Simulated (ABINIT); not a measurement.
An input for ABINIT 10.8.3 (SnS (Aem2)):

```
acell 3*1.0 Angstrom
rprim 
  11.015137520000 0.000000000000 0.000000000000
  0.000000000000 2.891298841000 2.939976987200
  0.000000000000 -2.891298841000 2.939976987200
ntypat 2
znucl 50 16
natom 4
typat 1 1 2 2
xred 
  0.133134640000 0.237316220000 0.737316220000
  0.866865360000 0.737316220000 0.237316220000
  0.097744020000 0.786683780000 0.286683780000
  0.902255980000 0.286683780000 0.786683780000
pp_dirpath "pseudos"
pseudos "Sn.upf, S.upf"
ecut 32
ngkpt 1 4 4
nshiftk 1
shiftk 0.11 0.21 0.31
kptopt 3
chksymbreak 0
iscf -2
irdden 1
istwfk *1
nband 36
nbdbuf 4
tolwfr 1e-09
nstep 60
prtvol 0
indata_prefix "in"
outdata_prefix "out"
tmpdata_prefix "tmp"
```

```sh
OMP_NUM_THREADS=1 mpirun -n 4 abinit run.abi > log
```

Q: Estimate wall time and host memory on 4 MPI ranks of Intel Xeon Platinum 8488C (Sapphire Rapids), shared host.

It took 34 s; on shared hardware allow 17 s to 67 s. Peak host memory was 0.45 GiB.

[Paths, hosts, dates, memory and timing lines, banners, echoed tables and standing remarks are left out of the program output.]

[Logs are printed without paths, hosts, clocks, repeated set-up lines and the standing remarks that a program may print on its own settings, such as how far it seeks lower states.]

[Runs of the session that timed out or met a known fault of the program may be left out.]

[Hosts, paths, dates, database ids (printed as entryN), source tags and the programs' standing remarks are cut or masked in the printed files.]

[G0W0 gaps are taken among the corrected bands and points alone; a level outside them can change the order at an edge.]

[Where the unnamed code stands beside ABINIT at settings called matched, ABINIT's density can come from a denser mesh and the files from another edition; pairs whose starting gaps differed by over 0.03 eV were left out, so agreement reads better than it is.]
